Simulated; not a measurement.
# Charge state 0 of Cl_O in Al2O3 (R-3c), part 2 of 2

Wanted: the geometry of Cl_O at charge 0 in Al2O3 (R-3c), and the states that it brings. We take a cell of 80 host atoms with 1 O taken out and 1 Cl put in.

Plane-wave PAW DFT, PBEsol; relaxation and single points of a defect supercell.

So far: Starting point; Geometry, PBEsol.

### Step 3. Single point

Level of this step: plane-wave PAW DFT, PBEsol; single point of a neutral defect supercell on the structure relaxed with PBEsol; PAW set soft_1.

Defect states can disperse in a cell of this size, so the energy is taken again at a 2×2×2 shifted mesh, on the relaxed structure. This run also reports how far each state near the gap is spread, and the spin density at the nuclei.

The sampling is now a 2×2×2 shifted mesh.

q0_M1.point/input.yaml reads:

```yaml
crystal:
  checkpoint: "../q0_M1.relax.run"
  host: checkpoint
basis:
  ecutwfc: 420
  xc_grid: 2
hamiltonian:
  xc: pbesol
  pseudopotentials: { kind: paw, paw: { folder: soft_1 }, xc_functional: pbe }
kpoints:
  mp_grid: { grid: [2, 2, 2], shift: [0.5, 0.5, 0.5] }
magnetization:
  spin_polarized: true
  initial_magnetization: 1
  spin_locking: { lock_magnetization: hard }
scf:
  occupations: { method: fermi_dirac, width: 0.01 }
  max_iter: 80
output:
  forces: true
  eigenvalues: true
  charged_corrections:
    epsilon: [3.29, 3.29, 3.26]
    static_epsilon: [9.66, 9.66, 11.75]
    defect_position: [0.625, 0.277916, 0.472084]
  eigenstates: { localisation: true }
  populations: true
  efg: {}
  band_densities: [{ bands: [v1, v1] }, { bands: [c1, c1] }]
  write_density: true
  write_potential: true
  volumetric_format: npy
  elf: true
checkpoint:
  read: "../q0_M1.relax.run"
  write: "../q0_M1.point.run"
  compress: false
  write_wavefunctions: false
  write_every: 100000
```

Launch:

```sh
$ dft run input.yaml --threads 4 --pin off --max-ram 7536MiB --backend cpu --events-out ev --progress --plain --runs-dir out
```

Numbers of over 12 decimals in the logs are rounded to 6 here.

The program printed:

```text
[...]
Warning: the atoms were moved onto the symmetric positions of the space group found under crystal.symmetry.tolerance 1.0e-5 (fractional; [...]
Warning: checkpoint.read: the run can stay near the saved state's solution: 78 site(s) moved relative to the saved geometry (max |Δs| = 6.290e-6 fractional); [...]
crystal.checkpoint: the structure is that of <dir>, a `relax` run, at its step 5: its result, under pbesol at a charge of 0 e; 80 atoms read, 0 with a starting moment; crystal.structure_sha256 for this input is
[...]
Crystal: 80 atoms, lattice volume = 684.717 Å³
Basis set: ecut = 420 eV, 13355 PW (Γ), exchange–correlation on 144×144×144 points (8 copies of the dense FFT grid, shifted against one another)
Bands: 273, of which v1, the nominal top of the filled ones, is band 193 counted from 1 (192 counted from 0)
Symmetry: 2 space group operations
[...]
k-points: 3 of 8 (time reversal used)
[...]
Starting moments: Σ|m| = 1 μB on 80 of 80 sites; this step starts from the density that it was given
[...]
iter 1 solved again at ethr=1.78e-7 eV; its pass at ethr=3.10e-3 eV (dr2=6.84e-4 eV) is discarded
[...]
SCF iter   7: F=-44323.812587 eV  HF=-44323.812587 eV  |F-HF|=7.86e-10  |Δ(HF+E_count)|=   3.59e-9  Δρ=2.67e-7 (↑2.43e-7 ↓2.67e-7)  dr2=1.14e-9  dr2_m=4.59e-11  M=1.000 μB ∫|m|=1.009 μB  ethr=1.18e-12  ⟨swp⟩=6.5  Hψ=6950  notcnv=0
SCF 1 converged in 7 iterations: F = -44323.812587 eV  dr2 = 1.14e-9
[...]
SCF converged after 7 iterations
[...]
Magnetization: 1.0000 μB (193.0000 up, 192.0000 down)
Absolute magnetization: 1.0092 μB (∫|ρ↑−ρ↓|, with the PAW one-centre terms)
[...]
Per-site moments (μB) at R_I (Å): [(0.00432633, 0.757323), (0.00282309, 0.733075), (0.00361166, 0.765410), [... 77 left out ...]
Free energy (F): -44323.812587 eV
[...]
Internal energy: -44323.812587 eV  (E = F + TS)
E sigma→0 (E₀):  -44323.812587 eV
Fermi energy:    14.492622 (↑ 15.154387, ↓ 10.884629) eV
[...]
--- Forces (eV/Å), atoms counted from 1 ---
  atom   1  Al     0.00366017    -0.01096539     0.00647141
  atom   2  Al     0.00979204    -0.01004301    -0.01078548
  [... 13 atoms left out ...]
  atom  16  O      0.00781670     0.00822444     0.00746521
  [... 1 atom left out ...]
  atom  18  O     -0.01899390     0.02020340     0.00408629
  [... 22 atoms left out ...]
  atom  41  Al     0.00380148    -0.01350166     0.01078548
  [... 3 atoms left out ...]
  atom  45  O      0.01904779     0.01665010    -0.00240641
  [... 3 atoms left out ...]
  atom  49  Cl    -0.00469410     0.00813041    -0.00000000
  [... 3 atoms left out ...]
  atom  53  Al    -0.00339381    -0.00253690    -0.00046669
  atom  54  Al     0.00389392     0.00167068     0.00046669
  [... 3 atoms left out ...]
  atom  58  O     -0.00799970     0.02655090    -0.00408629
  [... 21 atoms left out ...]
  atom  80  O     -0.01103093    -0.00265724    -0.00746521
  max |Σ_I F_I| component: 2.05e-6 eV/Å
--- PAW observables at the nuclei: V_zz in 10²¹ V/m², potentials from the cell's mean, atoms counted from 1 ---
  [... 2 lines on atoms farther from the defect left out ...]
  atom   2  Al V_zz =    +1.307311   η = 0.5299   by run symmetry: allowed
            electrostatic potential = -1231.914763 V   contact ρ = 10082.717991 e/Å³   contact ρ_s (e/Å³): all electrons +0.378331, valence +0.387135
  [... 26 lines on atoms farther from the defect left out ...]
  atom  16  O  V_zz =    -3.169434   η = 0.9653   by run symmetry: allowed
[...]
atom  18  O  V_zz =    -3.720468   η = 0.4746   by run symmetry: allowed
[...]
atom  41  Al V_zz =    +1.307311   η = 0.5299   by run symmetry: allowed
[...]
atom  45  O  V_zz =    -3.241860   η = 0.6919   by run symmetry: allowed
[...]
atom  49  Cl V_zz =    -6.589426   η = 0.7113   by run symmetry: allowed
[...]
atom  53  Al V_zz =    +1.560724   η = 0.7257   by run symmetry: allowed
[...]
atom  54  Al V_zz =    +1.560724   η = 0.7257   by run symmetry: allowed
[...]
atom  58  O  V_zz =    -3.720468   η = 0.4746   by run symmetry: allowed
[...]
atom  80  O  V_zz =    -3.169434   η = 0.9653   by run symmetry: allowed
[...]
--- Band table (eV; the first three rows and the last of 6) ---
[...]
[... further k-points left out ...]
--- Löwdin populations: 80 sites ---
  site symbol       q [e]    m [muB]
     0     Al      1.7515     0.0195
     1     Al      1.8353     0.0166
  [... 13 atoms left out ...]
    15      O      6.7758     0.0091
  [... 1 atom left out ...]
    17      O      6.7747     0.0095
  [... 22 atoms left out ...]
    40     Al      1.8353     0.0166
  [... 3 atoms left out ...]
    44      O      6.7765     0.0090
  [... 3 atoms left out ...]
    48     Cl      6.8942     0.0054
  [... 3 atoms left out ...]
    52     Al      1.8062     0.0237
    53     Al      1.8062     0.0237
  [... 3 atoms left out ...]
    57      O      6.7747     0.0095
  [... 21 atoms left out ...]
    79      O      6.7758     0.0091
  spilling = 0.008003 (of n_electrons = 385.000000)
--- Band densities, each state counted as filled ---
  window                                       electrons  max residual (eV)  cut levels
  bands: [v1, v1]                    1.000000 + 1.000000             3.9e-4           0
  bands: [c1, c1]                    1.000000 + 1.000000             4.9e-4           0
```

Elapsed: 2 min, on 4 threads of Arm Neoverse V1, shared host; peak memory 3.9 GiB.

Under PBEsol at a 2×2×2 shifted mesh the largest force component on this structure is 0.03 eV/Å.

From eigenstates.tsv, first k-point; energies on the run's zero. The participation number counts the atoms that a state is spread over, of 80; bands count from 0.

```
spin  band  energy (eV)  occupation  participation  largest share on  share
down   186        7.444        1.00           37.2               O36   0.06
down   187        7.479        1.00           36.1               O10   0.06
down   188        7.493        1.00           41.5               O59   0.04
down   189        7.506        1.00           33.5               O47   0.07
down   190        7.640        1.00           47.9               O16   0.04
down   191        7.703        1.00           43.3              Cl49   0.04
down   192       14.066        0.00           79.1                O7   0.01
down   193       15.462        0.00           11.9              Cl49   0.22
down   194       15.518        0.00           64.6              Cl49   0.05
down   195       15.799        0.00            9.9              Cl49   0.26
down   196       16.289        0.00           22.3              Cl49   0.16
  up   187        7.465        1.00           36.2               O10   0.06
  up   188        7.479        1.00           41.4               O59   0.04
  up   189        7.492        1.00           33.4               O47   0.07
  up   190        7.625        1.00           47.9               O16   0.04
  up   191        7.688        1.00           43.3              Cl49   0.04
  up   192       14.018        1.00           79.0                O7   0.01
  up   193       15.433        0.00           18.8              Cl49   0.17
  up   194       15.475        0.00           38.4              Cl49   0.10
  up   195       15.774        0.00           10.0              Cl49   0.26
  up   196       16.254        0.00           23.4              Cl49   0.16
  up   197       16.338        0.00           40.2              Cl49   0.09
```

Valence electrons by atom (Löwdin), nearest atoms first, with the excess over far atoms of the same element, which can also hold differences between inequivalent host sites (the log counts sites from 0):

```
atom  distance from the centre (Å)  electrons  excess
Cl49                          0.15      6.894       -
Al53                          2.14      1.806   0.051
Al54                          2.15      1.806   0.051
 Al2                          2.21      1.835   0.080
Al41                          2.21      1.835   0.080
 O16                          2.52      6.776  -0.001
 O80                          2.52      6.776  -0.001
 O18                          2.65      6.775  -0.002
```

The atoms' spheres hold 0.46 of the 1 μB, none over 0.01 μB.

Contact couplings A = (2/3) μ0 ge μB gN μN ρs / (2S h), for each element's most abundant magnetic isotope:

```
atom  isotope  distance from the centre (Å)  contact spin density (e/Å³)  A (MHz)
Al11     27Al                          3.20                        0.596    103.0
Al62     27Al                          3.20                        0.596    103.0
Al53     27Al                          2.14                        0.559     96.5
Al54     27Al                          2.15                        0.559     96.5
Al44     27Al                          3.42                        0.549     94.9
Al73     27Al                          3.43                        0.549     94.9
 Al1     27Al                          3.93                        0.536     92.6
Al42     27Al                          3.94                        0.536     92.6
Al63     27Al                          3.59                        0.492     84.9
Al64     27Al                          3.59                        0.492     84.9
```

Spin density in the ac plane at fractional y = 0.278, through the centre, with atoms of Al and O and Cl within 0.45 Å of it.

Ten even steps from '_' (0.00 × 1e-2 e/Å³) to '@' (1.79 × 1e-2 e/Å³), each cell a mean:
```
____::@@@@::__________..__________==@@++__________..______
______::++--____..__________________--++..________________
________________......____________________________________
______________....____....__________________..____________
__________......::..____....__________......::....________
__________..................__________....::::::....______
__________..................__________....::........______
__________............__________________..........________
__________....__________________________....______________
__________..______________________________________________
________________________________________________..________
____--==..________..::____________::::__________::::______
____::%%%%..______________________......__________________
______::++::________________________....__________________
____________________..__________________________..________
______________....____....________________________________
____________........____..________________________________
____________....::....____________________________________
..__________............______________......________......
....________............______________......__________....
........__....______________________........__________....
________....__________________________....____________..__
________________________________________..______..________
____--++::__________::..________..==--__________::::______
```
Columns run along a (10.3 Å), rows up along c (10.3 Å). Atoms in or near the plane, at fractional coordinates: Al at (0.32, 0.32), O at (0.13, 0.47), Al at (0.33, 0.82), O at (0.37, 0.53), O at (0.13, 0.97), Al at (0.86, 0.30), O at (0.87, 0.03), Cl at (0.63, 0.46), Al at (0.82, 0.83), O at (0.88, 0.53), O at (0.63, 0.97).

Valence density in the ac plane at fractional y = 0.278, through the centre, with atoms of Al and O and Cl within 0.45 Å of it. It is the smooth field of the valence electrons, not physical close to the nuclei.

Values in e/Å³, 13 rows by 16 columns, each cell a mean:
```
0.3 2.7 5.4 1.3 0.3 0.9 1.5 0.5 0.3 2.7 5.3 1.3 0.3 0.9 1.4 0.4
0.2 0.2 0.7 0.7 0.2 0.1 0.3 0.2 0.2 0.2 0.7 0.7 0.2 0.1 0.2 0.2
0.6 0.4 0.1 0.1 0.1 0.1 0.2 0.3 0.6 0.5 0.1 0.1 0.1 0.1 0.2 0.3
0.4 0.7 0.3 0.1 0.1 0.1 0.2 0.2 0.4 0.9 0.4 0.1 0.1 0.1 0.2 0.2
0.1 0.2 0.2 0.2 0.2 0.1 0.1 0.1 0.2 0.3 0.3 0.2 0.2 0.1 0.1 0.1
0.4 1.0 0.5 0.2 0.8 1.5 0.5 0.2 0.5 0.8 0.5 0.2 0.6 1.4 0.6 0.2
0.6 4.1 4.5 0.7 0.5 2.4 2.0 0.4 0.7 1.5 1.4 0.7 0.4 2.0 2.2 0.5
0.2 0.9 2.8 1.3 0.3 0.4 0.6 0.3 0.2 0.9 1.4 1.4 0.4 0.3 0.7 0.4
0.3 0.2 0.2 0.2 0.2 0.1 0.2 0.2 0.3 0.2 0.3 0.5 0.3 0.1 0.1 0.2
0.6 0.8 0.3 0.1 0.1 0.1 0.2 0.3 0.6 0.6 0.2 0.1 0.1 0.1 0.2 0.2
0.2 0.5 0.5 0.1 0.1 0.1 0.1 0.2 0.2 0.4 0.3 0.1 0.1 0.1 0.1 0.2
0.2 0.3 0.2 0.2 0.3 0.4 0.2 0.1 0.2 0.3 0.2 0.2 0.4 0.5 0.2 0.1
0.6 2.7 1.8 0.3 0.6 2.2 1.5 0.3 0.6 2.8 1.8 0.3 0.7 2.6 1.5 0.3
```
Columns run along a (10.3 Å), rows up along c (10.3 Å). Atoms in or near the plane, at fractional coordinates: Al at (0.32, 0.32), O at (0.13, 0.47), Al at (0.33, 0.82), O at (0.37, 0.53), O at (0.13, 0.97), Al at (0.86, 0.30), O at (0.87, 0.03), Cl at (0.63, 0.46), Al at (0.82, 0.83), O at (0.88, 0.53), O at (0.63, 0.97).

ELF in the ac plane at fractional y = 0.278, through the centre, with atoms of Al and O and Cl within 0.45 Å of it. It is the smooth field of the valence electrons, not physical close to the nuclei.

Ten even steps from '_' (0.01) to '@' (0.88), each cell a mean:
```
::**%%++++%%**::--##@@@@@@**::==%%##==##%%==::**@@@@@@##--
..--##%%##@@@@++..==%%%%##++....++%%%%%%@@%%--::**%%##++::
____::++##%%@@##::__::==--..____..--**%%@@%%==__..----::..
----....::==++==..______....::--::....--++++::________..::
**##**--____....________..::==**##++::____....____......--
++%%%%##--________..::--::::==##%%%%**::________..::::::::
--**%%@@**::________..::--....==##@@%%++..________..::::..
..::++##**::____________....__..--**##++..__________......
__....::::....----::__________....::--::..::--::..________
::==++==::__::**####++::____..==****==::..--**##**==..____
==##%%%%##--::++%%@@%%##--..--##@@@@@@##::::**%%@@%%**::..
==%%%%##%%##::--##%%%%@@##::--%%%%%%%%@@**::--%%%%%%@@**::
::**%%++++%%**::==%%@@@@%%==..**@@**--**@@++::++%%@@@@%%--
..::**%%##@@@@++..++%%%%##==..::##%%****@@@@++::**%%%%**--
____..++##%%@@##..__--==--..____::**%%@@@@@@%%--..==++--..
::::..__::==++==..______....::::....--##%%%%##--______....
++****==..__....________..::==****--....::--::..________::
++##%%%%++..______....::::::==##%%%%==..________..::--::::
::++%%@@%%--________..::::....==##@@##--__________..----::
..::++####==..__________....__..==****--..__________......
__....::--::....::::____________..::::....::----..________
..--==--::....==**##++::____..--====--....==##%%##==..____
==##%%%%##--..==%%@@%%##==..::**%%@@%%++..--##@@@@%%**::..
==%%%%##%%##::::**%%%%@@%%--::##%%##%%%%++::==%%%%%%@@**::
```
Columns run along a (10.3 Å), rows up along c (10.3 Å). Atoms in or near the plane, at fractional coordinates: Al at (0.32, 0.32), O at (0.13, 0.47), Al at (0.33, 0.82), O at (0.37, 0.53), O at (0.13, 0.97), Al at (0.86, 0.30), O at (0.87, 0.03), Cl at (0.63, 0.46), Al at (0.82, 0.83), O at (0.88, 0.53), O at (0.63, 0.97).

From the caveats of place-levels on the PBEsol run of this state at a 2×2×2 shifted mesh, each cut to its opening words:

- charge 0 (1 μB): a band-filling correction moves a carrier to the host's band edge, which changes its energy by -0.748 eV
- charge 0 (1 μB): its displacements don't fall off away from the defect: farther atoms stand 0.013 Å off the host's places
- charge 0 (1 μB): its moments are held at its close (magnetization.spin_locking), by a field of 0.426 eV a Bohr magneton, and its energy and levels are of the state that this [...]

### Step 4. Summary of results

```
charge                                                                 : 0
total moment                                                           : 1.00 μB, locked in the input
energy gained in the first finished relaxation of this state as set up : 6.46 eV, from the randomly displaced start
largest displacement from the ideal sites                              : 0.35 Å
neighbours of Cl49                                                     : Al 2.14, Al 2.14, Al 2.26, Al 2.26, O 2.66, O 2.66, O 2.69, O 2.69, O 2.69, O 2.69 Å
move of Cl49 off its site                                              : 0.15 Å
states at the filling edge                                             : highest filled above lowest empty
```

In words: At charge 0 the cell relaxes by 6.46 eV from its start (a figure that depends in part on that start) in its first finished relaxation; after the last one (PBEsol) atoms stand up to 0.35 Å from the ideal sites. place-levels (PBEsol) holds charge 0 at 1 μB, and puts (+1/0) at 6.06 eV (with band filling) and (0/−1) at 6.06 eV (with band filling) above the valence top, with a gap of 6.04 eV. The energy fell by 6.459 eV from the randomly displaced start; against the sites as typed, Al2 ends farthest off, by 0.35 Å, once the mean shift is taken out. Under PBEsol at a 2×2×2 shifted mesh, the highest filled level lies above the lowest empty one, over k-points or spin channels, under a smearing of 0.01 eV. Under PBEsol at a 2×2×2 shifted mesh, the place-levels run that reads this state adds a band-filling term of -0.75 eV, which it does where it finds carriers beyond a band edge of the host. Under PBEsol the spin or a carrier reads as spread out; as far as it is, those hyperfine couplings shrink as the cell grows and aren't those of a centre alone. Limits: PBEsol makes the gap too small and tends to spread out bound carriers.

[Logs are printed without paths, hosts, clocks, repeated set-up lines and the standing remarks that a program may print on its own settings, such as how far it seeks lower states.]

[Hosts, paths, dates, database ids (printed as entryN), source tags and the programs' standing remarks are cut or masked in the printed files.]

[A defect's name tells the site on which it was built; relaxed atoms can leave that site.]

[For some hosts the program warned that the k-mesh of the response run may be too coarse for force constants and the static dielectric constant; such warnings are not shown here.]
